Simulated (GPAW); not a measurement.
A computed S K-edge spectrum of one site in a crystal of Hf and S, with its zero at a photon energy of about 2456.4 eV (raw 2473.2 eV, less 16.8 eV of added terms; LDA puts this hole about 9 eV below PBE, itself good to a few eV). Method: GPAW, LDA, full core hole (charged cell) in a small cell, dipole transitions, broadening that rises with energy, without spin-orbit coupling.

Energy from the lowest empty level; intensity scaled to a mean of 1 over the first 20 eV:

```tsv
E (eV)	intensity
-2.0	0.00
-1.0	0.00
0.0	0.23
1.0	0.70
2.0	1.08
3.0	0.48
4.0	1.95
5.0	1.13
6.0	1.38
7.0	1.04
8.0	1.27
9.0	1.57
10.0	1.35
11.0	0.96
12.0	0.68
13.0	0.64
14.0	0.74
15.0	0.84
16.0	0.91
17.0	0.92
18.0	0.91
19.0	0.90
20.0	0.88
21.0	0.85
22.0	0.80
23.0	0.76
24.0	0.75
25.0	0.76
26.0	0.79
27.0	0.82
28.0	0.86
29.0	0.93
30.0	1.05
31.0	1.19
32.0	1.30
```

Question: Which coordination does this site have?

A K edge sees empty p states; the first features are S p mixed into the empty d states of the Hf neighbours, and the broad ones above probably into the cations' higher empty bands. It is atom 2 of HfS2 (P-3m1), with 3 Hf at 2.54 Å (pyramidal, site symmetry 3m). Its main maxima below 24 eV lie at 2.1 eV (1.10), 4.1 eV (2.00), 6.1 eV (1.39), 9.1 eV (1.57) and 16.9 eV (0.92). A near-edge spectrum doesn't fix the structure by itself; it is matched against candidates. The holes are only 6.3 Å apart, so the shape is probably not converged with cell size; no larger cell was run here. The mesh is coarse (0.24 Å⁻¹ between points), so small maxima may be mesh ripples. The structure is a computed Materials Project entry and may be a hypothetical form.

Wall times of the underlying runs (GPAW, LDA, HfS2, cutoff 430 eV), all on 4 MPI ranks of Intel Xeon Platinum 8375C at 2.90GHz (Ice Lake), shared host:

| run | atoms | k-mesh | spectrum's k-mesh | empty bands | core hole | wall time |
| --- | --- | --- | --- | --- | --- | --- |
| SCF | 3 | 8×8×4 | – | – | – | 7.5 s |
| core-level spectrum | 9 | 4×4×4 | 5×5×5 | 142 | FCH | 2.9 min |

[Banner, clock and machine lines of the logs are left out without a mark of their own.]

[Logs are printed without paths, hosts, clocks, repeated set-up lines and the standing remarks that a program may print on its own settings, such as how far it seeks lower states.]

[Hosts, paths, dates, database ids (printed as entryN), source tags and the programs' standing remarks are cut or masked in the printed files.]

[Lists of maxima count a maximum above −3 eV only where it reaches 4 % of the highest in the window and stands out from its surroundings by 2 % of it (1.5 % where it reaches 55 %); shoulders and weaker maxima are passed over, and of the rest the first, up to two pre-edge ones and the few strongest are named.]
